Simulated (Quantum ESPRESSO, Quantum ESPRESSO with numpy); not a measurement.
**What limits the mobility in RbCl**

Aim: how strongly do carriers in RbCl couple to the lattice, and what mobility can be expected? The cell was relaxed beforehand at this level; its volume lies 11.1 % under that of the starting entry.

Program: Quantum ESPRESSO 7.5. Level of theory: DFT LDA, scalar-relativistic, plane waves, PseudoDojo stringent norm-conserving pseudopotentials. Results are calculated unless marked as measured.

Most raw output is cut from this account.

## Step 1: Set-up

The structure is cubic, space group Pm-3m (No. 221). Conventional cell: a = 3.785 Å, b = 3.785 Å, c = 3.785 Å, α = 90.00°, β = 90.00°, γ = 90.00°. Rb has 8 Cl at 3.28 Å nearest. Cl has 8 Rb at 3.28 Å nearest. Farther neighbours and most contacts between anions are not listed.

## Step 2: Ground state

The self-consistent density of the unstrained cell, on which its band runs build.

scf.in

```
 &control
    calculation='scf',
    prefix='x',
    outdir='./tmp',
    pseudo_dir='./pseudo',
    tprnfor=.true.,
    tstress=.true.,
 /
 &system
    ibrav=0,
    nat=2,
    ntyp=2,
    ecutwfc=56.0,
    occupations='fixed',
    nbnd=10,
 /
 &electrons
    conv_thr=1.0d-12,
    mixing_beta=0.7,
    electron_maxstep=100,
 /
ATOMIC_SPECIES
 Rb     85.4678  Rb.upf
 Cl     35.4500  Cl.upf
CELL_PARAMETERS angstrom
     3.784861856    0.000000000    0.000000000
     0.000000000    3.784861856    0.000000000
     0.000000000    0.000000000    3.784861856
ATOMIC_POSITIONS crystal
 Rb     0.000000000   0.000000000   0.000000000
 Cl     0.500000000   0.500000000   0.500000000
K_POINTS automatic
 6 6 6 0 0 0
```

Run with:

```sh
OMP_NUM_THREADS=1 mpirun -n 4 pw.x -nk 4 -in scf.in > scf.out
```

Wall time 2.6 s (4 MPI ranks of Arm Neoverse V2, shared host); peak memory 0.08 GiB; 10 s of CPU time.

This step gave:

| Property | Result |
| --- | --- |
| free energy | -1187.8449 eV |
| energy per atom | -593.9225 eV |
| volume per atom | 27.11 Å³ |
| pressure | -0.019 GPa |
| gap on the ground-state mesh | 5.101 eV |

At this level the gap is 5.10 eV on the k-mesh of the self-consistent run, which can miss the band edges.

## Step 3: Effective masses

Central differences along 13 directions give the curvature at each extremum. Two step lengths are used, which the caption names.

bands.in

```
 &control
  verbosity = 'high'
    calculation='bands',
    prefix='x',
    outdir='./tmp',
    pseudo_dir='./pseudo',
 /
 &system
  nbnd = 16
    ibrav=0,
    nat=2,
    ntyp=2,
    ecutwfc=56.0,
    occupations='fixed',
 /
 &electrons
  diago_full_acc = .true.
  diago_thr_init = 1.0d-9
    conv_thr=1.0d-12,
    mixing_beta=0.7,
    electron_maxstep=100,
 /
ATOMIC_SPECIES
 Rb     85.4678  Rb.upf
 Cl     35.4500  Cl.upf
CELL_PARAMETERS angstrom
     3.784861856    0.000000000    0.000000000
     0.000000000    3.784861856    0.000000000
     0.000000000    0.000000000    3.784861856
ATOMIC_POSITIONS crystal
 Rb     0.000000000   0.000000000   0.000000000
 Cl     0.500000000   0.500000000   0.500000000
K_POINTS crystal
 212
   0.000000000  0.000000000  0.000000000 1
   0.004819036  0.000000000  0.000000000 1
   0.000000000  0.004819036  0.000000000 1
   0.000000000  0.000000000  0.004819036 1
   0.003407573  0.003407573  0.000000000 1
   0.003407573 -0.003407573  0.000000000 1
   0.003407573  0.000000000  0.003407573 1
   0.003407573  0.000000000 -0.003407573 1
      [... 204 more points cut here ...]
```

Run with:

```sh
OMP_NUM_THREADS=1 mpirun -n 4 pw.x -nk 4 -in bands.in > bands.out
```

It took 16 s on 4 MPI ranks; peak memory 0.08 GiB.

Numbers from this step:

```
gap                             : 5.101 eV
least direct gap at the extrema : 5.174 eV
```

Principal masses from central differences at 0.008 and 0.03 1/Å; none where several bands meet, where no mass tensor could be fitted or where the gap at the point is too small for a parabola; 0.04 and 0.08 1/Å away from Γ, extrapolated to zero step, since the plane-wave count jumps with k. Band extrema:

| band | point | k1 | k2 | k3 | valleys in the zone | degeneracy | E - E_VBM (eV) | direct gap there (eV) | m1 (m_e) | m2 (m_e) | m3 (m_e) | DOS mass of one valley (m_e) | conductivity mass (m_e) | non-parabolicity (1/eV) |
| --- | --- | --- | --- | --- | --- | --- | --- | --- | --- | --- | --- | --- | --- | --- |
| conduction | Γ | 0 | 0 | 0 | 1 | 1 | 5.101 | 5.174 | 0.336 | 0.336 | 0.336 | 0.336 | 0.336 | - |
| conduction | M | 0 | -0.5 | -0.5 | 3 | 1 | 5.944 | 5.944 | 0.378 | 0.603 | 0.603 | 0.516 | 0.503 | - |
| valence | M | 0 | -0.5 | -0.5 | 3 | 1 | 0 | 5.944 | 0.515 | 3.67 | 3.67 | 1.91 | 1.21 | - |
| valence | Γ | 0 | 0 | 0 | 1 | 3 | -0.0728 | 5.174 | - | - | - | - | - | - |

The refined gap is 5.101 eV, within a few meV of the value on the ground-state mesh.

## Step 4: Deformation potentials

Levels of different cells share no zero. Differences between bands need none; single edges are taken against the potential at the nuclei and a deep semicore band.

This step: DFT LDA, scalar-relativistic, plane waves, PseudoDojo stringent norm-conserving pseudopotentials (Quantum ESPRESSO with numpy post-processing).

Numbers from this step:

```
bulk modulus                            : 27.1 GPa
conduction volume potential             : -3.915 eV, from the deepest semicore band
valence volume potential                : 1.541 eV, from the deepest semicore band
C11                                     : 53 GPa
C12                                     : 14 GPa
C44                                     : 13.5 GPa
effective acoustic potentials           : 3.91 eV, electrons, as the scattering model takes them: the volume part, with a shear part where a uniaxial potential or b and d were obtained; below cubic symmetry the r.m.s. over the strain directions that were run, each counted once
volume deformation potential of the gap : -5.456 eV, dE_gap/dlnV
pressure coefficient of the gap         : 201.6 meV/GPa
```

Central differences at +-0.01; hydro per unit volume strain; trig: xy = yz = xz; mean over a degenerate set; potential at the nuclei: smooth potential under a Gaussian of 0.2 Å, mean over atoms; neither reference gives absolute potentials. Deformation, by row:

| strain | band | point | kx (Å⁻¹) | ky (Å⁻¹) | kz (Å⁻¹) | dE/d(strain), from the electrostatic potential at the nuclei (eV) | the same from the deepest semicore band (eV) | lowest branch less the mean (eV) | highest branch less the mean (eV) |
| --- | --- | --- | --- | --- | --- | --- | --- | --- | --- |
| hydro | conduction | Γ | 0 | 0 | 0 | -4.651 | -3.915 | - | - |
| hydro | valence | M | 0 | -0.83 | -0.83 | 0.805 | 1.541 | - | - |
| zz | conduction | Γ | 0 | 0 | 0 | -4.639 | -3.9 | - | - |
| zz | valence | M | 0 | -0.83 | -0.83 | 2.355 | 3.094 | - | - |
| zz | valence | M | -0.83 | -0.83 | 0 | -2.307 | -1.568 | - | - |
| trig | conduction | Γ | 0 | 0 | 0 | 0.036 | 0.034 | - | - |
| trig | valence | M | 0 | -0.83 | -0.83 | -0.011 | -0.013 | - | - |

One per cent more volume, by uniform scaling, moves the gap of 5.10 eV by -55 meV.

## Step 5: Linear response at Γ

Polar scattering is set by the two dielectric constants and the longitudinal optical modes, which linear response at the zone centre gives.

This step: DFT LDA, scalar-relativistic, plane waves, PseudoDojo stringent norm-conserving pseudopotentials (Quantum ESPRESSO 7.5).

ph.in

```
phonons
 &inputph
    prefix='x',
    outdir='./tmp',
    fildyn='g.dyn',
    tr2_ph=1.0d-16,
    epsil=.true.,
 /
0.000000000 0.000000000 0.000000000
```

scf.in is that of step 2.

Run with:

```sh
OMP_NUM_THREADS=1 mpirun -n 4 ph.x -nk 4 -in ph.in > ph.out
```

Wall time 28 s (4 MPI ranks); peak memory 0.3 GiB.

Numbers from this step:

```
Γ frequencies : 4.47, 4.47, 4.47, 120.1, 120.1, 120.1 cm⁻¹ (negative: imaginary), no sum rule, no LO-TO term
Γ symmetry    : T_1u G_15 G_4- I, T_1u G_15 G_4- I, T_1u G_15 G_4- I, T_1u G_15 G_4- I, T_1u G_15 G_4- I, T_1u G_15 G_4- I
```

ε∞:

```
2.91 0.00 0.00
0.00 2.91 0.00
0.00 0.00 2.91
```

Born charge (rows field, columns displacement), before the sum rule (e), principal values of the symmetric part by kind of site:

| atom | atoms with these values | low | middle | high | mean |
| --- | --- | --- | --- | --- | --- |
| Rb1 | 1 | 1.23 | 1.23 | 1.23 | 1.23 |
| Cl2 | 1 | -1.24 | -1.24 | -1.24 | -1.24 |

In full for Cl2:

```
-1.24  0.00  0.00
 0.00 -1.24  0.00
 0.00  0.00 -1.24
```

Normalised displacements of the dynamical-matrix file; no sum rule. The modes at Γ (shares of kinetic energy by element, %):

| mode | frequency (cm⁻¹) | symmetry | Rb % | Cl % |
| --- | --- | --- | --- | --- |
| 1 | 4.5 | T_1u G_15 G_4- I | 71 | 29 |
| 2 | 4.5 | T_1u G_15 G_4- I | 71 | 29 |
| 3 | 4.5 | T_1u G_15 G_4- I | 71 | 29 |
| 4 | 120.1 | T_1u G_15 G_4- I | 29 | 71 |
| 5 | 120.1 | T_1u G_15 G_4- I | 29 | 71 |
| 6 | 120.1 | T_1u G_15 G_4- I | 29 | 71 |

Displacements in mode 5 (120.1 cm⁻¹), the largest set to 1:
```
Rb1  0.00  0.00 -0.41
Cl2  0.00  0.00  1.00
```

The ε∞ is isotropic, 2.91. Mean Born charge (rows field, columns displacement), before the sum rule: Rb1 1.23, Cl2 -1.24 e.

## Step 6: dynmat.x

The dynamical matrix is diagonalised with the sum rule, and the modes' dipoles give the ionic part of the static constant.

dynmat.in

```
 &input
    fildyn='g.dyn',
    asr='simple',
    fileig='dynmat.eig',
    lperm=.true.,
 /
```

Run with:

```sh
dynmat.x -in dynmat.in > dynmat.out
```

The job ended after 0.47 s (1 thread; peak memory 0.3 GiB).

Numbers from this step:

```
frequencies : 0, 0, 0, 120, 120, 120 cm⁻¹
```

Unit eigenvectors of the mass-weighted matrix after the sum rule; no LO-TO term. The modes at Γ (shares of kinetic energy by element, %):

| mode | frequency (cm⁻¹) | symmetry | Rb % | Cl % |
| --- | --- | --- | --- | --- |
| 1 | 0.0 | T_1u G_15 G_4- I | 71 | 29 |
| 2 | 0.0 | T_1u G_15 G_4- I | 71 | 29 |
| 3 | 0.0 | T_1u G_15 G_4- I | 71 | 29 |
| 4 | 120.0 | T_1u G_15 G_4- I | 29 | 71 |
| 5 | 120.0 | T_1u G_15 G_4- I | 29 | 71 |
| 6 | 120.0 | T_1u G_15 G_4- I | 29 | 71 |

Each mode apart, no LO-TO term. Lines of the infrared spectrum (strongest = 100):

| position (cm⁻¹) | lines merged | label | IR intensity, relative |
| --- | --- | --- | --- |
| 120 | 3 | T_1u G_15 G_4- I | 100 |

ε₀ (ions relaxed, fixed cell):

```
6.75 0.00 0.00
0.00 6.75 0.00
0.00 0.00 6.75
```

The highest mode in this list at Γ, 120.0 cm⁻¹, is mostly motion of Cl (71 % of the kinetic energy). The infrared spectrum is led by the line at 120 cm⁻¹ (T_1u G_15 G_4- I).

## Step 7: Zone-centre modes with the field of longitudinal waves

dynmat.in

```
 &input
    fildyn='g.dyn',
    asr='simple',
    fileig='dynmat.eig',
    q(1)=1.0,
    q(2)=0.0,
    q(3)=0.0,
 /
```

Run with:

```sh
dynmat.x -in dynmat.in > dynmat.out
```

The job ended after 0.47 s (1 thread; peak memory 0.3 GiB).

This step gave:

| Item | Value |
| --- | --- |
| frequencies | 0, 0, 0, 120, 120, 182.8 cm⁻¹ |

## Step 8: Models fed with these numbers

The masses and dielectric data now enter closed formulas: Feynman's polaron for polar coupling, and, with the potentials and the stiffness, relaxation times for acoustic, polar and impurity scattering.

This step: DFT LDA, scalar-relativistic, plane waves, PseudoDojo stringent norm-conserving pseudopotentials (Quantum ESPRESSO with numpy post-processing).

This step gave:

| Quantity | Value |
| --- | --- |
| electron hydrogenic level | 100 meV, effective-mass donor or acceptor, conductivity mass and static constant |
| electron bohr radius | 10.6 Å |

Parabolic valleys; elastic rates added, polar scattering with in-scattering (Rode's ladder). Electrons at 300 K, model:

| n = N_ionised (cm^-3) | mobility (cm²/Vs) | \|S\| (uV/K) | conductivity (S/cm) | power factor (uW/cm K²) |
| --- | --- | --- | --- | --- |
| 1.00e15 | 43.3 | 946 | 0.00694 | 0.0062 |
| 1.00e16 | 43 | 748 | 0.0689 | 0.0385 |
| 1.00e17 | 41.5 | 554 | 0.664 | 0.204 |
| 1.00e18 | 38 | 365 | 6.09 | 0.812 |
| 1.00e19 | 37 | 185 | 59.2 | 2.03 |
| 1.00e20 | 41.6 | 57 | 667 | 2.19 |

Isotropic Froehlich model, one effective LO mode; binding, v, w, mass and radius near 0 K, while the mobility takes v and w at 300 K. Polarons, by row:

| carrier | Froehlich alpha | alpha hw (meV) | Feynman binding energy (meV) | v | w | model mass v²/w² (band masses) | radius (Å) | Hellwarth mobility at 300 K (cm²/Vs) |
| --- | --- | --- | --- | --- | --- | --- | --- | --- |
| electron | 2.78 | 63 | 65.9 | 3.34 | 2.54 | 1.72 | 32.7 | 24.9 |
| hole | 6.62 | 150 | 173 | 5.37 | 1.65 | 10.6 | 7.37 | 1.11 |

300 K, model. Mobility, electron, mobility against carriers:

| carriers (cm^-3) | mobility, electron, mobility (cm²/Vs) |
| --- | --- |
| 1.0e15 | 43.3 |
| 1.0e16 | 43 |
| 1.0e17 | 41.5 |
| 1.0e18 | 38 |
| 1.0e19 | 37 |
| 1.0e20 | 41.6 |

Models at n = N_ionised = 1e16 cm^-3; no intervalley or optical deformation scattering. Table of electron mobility by temperature; values in cm²/Vs:

| temperature (K) | Hellwarth polaron | acoustic | polar optical | impurity | total |
| --- | --- | --- | --- | --- | --- |
| 100 | 84.4 | 15300 | 351 | 5410 | 287 |
| 150 | 44.7 | 8320 | 122 | 8480 | 113 |
| 200 | 33.3 | 5410 | 72.1 | 11800 | 69.2 |
| 300 | 24.9 | 2940 | 44.1 | 19200 | 43 |
| 400 | 21.3 | 1910 | 34.9 | 27300 | 34 |
| 500 | 19.2 | 1370 | 30.2 | 36000 | 29.3 |
| 700 | 16.7 | 826 | 25.1 | 55000 | 24 |

Models at n = N_ionised = 1e16 cm^-3; no intervalley or optical deformation scattering. Hole mobility, Hellwarth polaron against temperature:

| temperature (K) | hole mobility, Hellwarth polaron (cm²/Vs) |
| --- | --- |
| 100 | 3.56 |
| 150 | 1.68 |
| 200 | 1.28 |
| 300 | 1.11 |
| 400 | 1.09 |
| 500 | 1.09 |
| 700 | 1.08 |

Formulas: α = (e²/4πε₀ħ)(1/ε∞ − 1/ε₀)√(m/2ħω) with the density-of-states mass of one valley; Feynman's variational v and w at temperature (Ōsaka), with Hellwarth's mobility on the conductivity mass; acoustic rate ∝ D² kT g(E)/C; Brooks–Herring impurities; elastic rates added at each energy, and the polar term solved with its in-scattering on Rode's ladder of energies E ± ħω; hydrogenic level 13.6 eV · m/ε₀² on the conductivity mass. The relaxation-time rows were computed again from the same inputs, since a first pass had left out the in-scattering and read low.

The models took:

| Item | Value |
| --- | --- |
| masses from | DFT LDA, scalar-relativistic, plane waves, PseudoDojo stringent norm-conserving pseudopotentials  |
| coupling from | DFT LDA, scalar-relativistic, plane waves, PseudoDojo stringent norm-conserving pseudopotentials  |
| ε∞ | 2.908  |
| ε static | 6.748  |
| LO energy | 22.66 meV, effective (Hellwarth-Biaggio B) |
| longitudinal modulus | 48.2 GPa |
| potential reference | deepest semicore band  |
| electron DOS mass | 0.336 m_e, one valley and band |
| electron conductivity mass | 0.336 m_e |
| electron valleys or bands | 1  |
| electron deformation potential | 3.91 eV (0.5 at least) |
| hole DOS mass | 1.91 m_e, one valley and band |
| hole conductivity mass | 1.21 m_e |
| hole valleys or bands | 3  |

## Step 9: Summary of results

```json
{"electron polaron": "α = 2.78, binding 65.9 meV, Hellwarth mobility (polar modes) 24.9 cm²/Vs at 300 K", "hole polaron": "α = 6.62, binding 173 meV, Hellwarth mobility (polar modes) 1.11 cm²/Vs at 300 K", "electron mobility, model, 300 K, 1e17 cm⁻³": "41.5 cm²/Vs", "electron hydrogenic level": "100 meV, effective-mass donor or acceptor, conductivity mass and static constant", "electron bohr radius": "10.6 Å"}
```

What this shows: The relaxation-time mobilities include in-scattering, computed again from the inputs after a first pass without it. The electron couples with intermediate strength, and forms a large polaron of raised mass. The hole couples strongly (α over 6): the continuum model fails near the lattice spacing, and a small polaron is likely. No relaxation-time mobility is given for the hole: its polar coupling is too strong for a scattering picture. The continuum model cannot tell whether a carrier traps itself on a few atoms, as holes do in many halides and oxides. Two models stand side by side: the polaron model dresses the carrier and counts polar modes alone, while the relaxation-time model keeps the bare mass and adds acoustic and impurity scattering, so their mobilities need not agree. Hellwarth's formula also reads low where kT is well under the phonon energy, by about 3kT/2ħω. For electrons at 300 K and 1e16 cm⁻³ the polar optical scattering limits the model's mobility. These are closed-form models on parabolic, isotropic bands, good for trends. They leave out intervalley, optical deformation and piezoelectric scattering, so where polar coupling is weak the mobilities can be several times too high, for holes up to ten times. Semilocal functionals usually give gaps that are too small, and light masses that are too light along with them. Spin–orbit coupling is left out, which can shift and split bands of the heavier elements.

[Launcher and loader lines and one remark on files are left out of these logs.]

[Logs are printed without paths, hosts, clocks, repeated set-up lines and the standing remarks that a program may print on its own settings, such as how far it seeks lower states.]

[Hosts, paths, dates, database ids (printed as entryN), source tags and the programs' standing remarks are cut or masked in the printed files.]
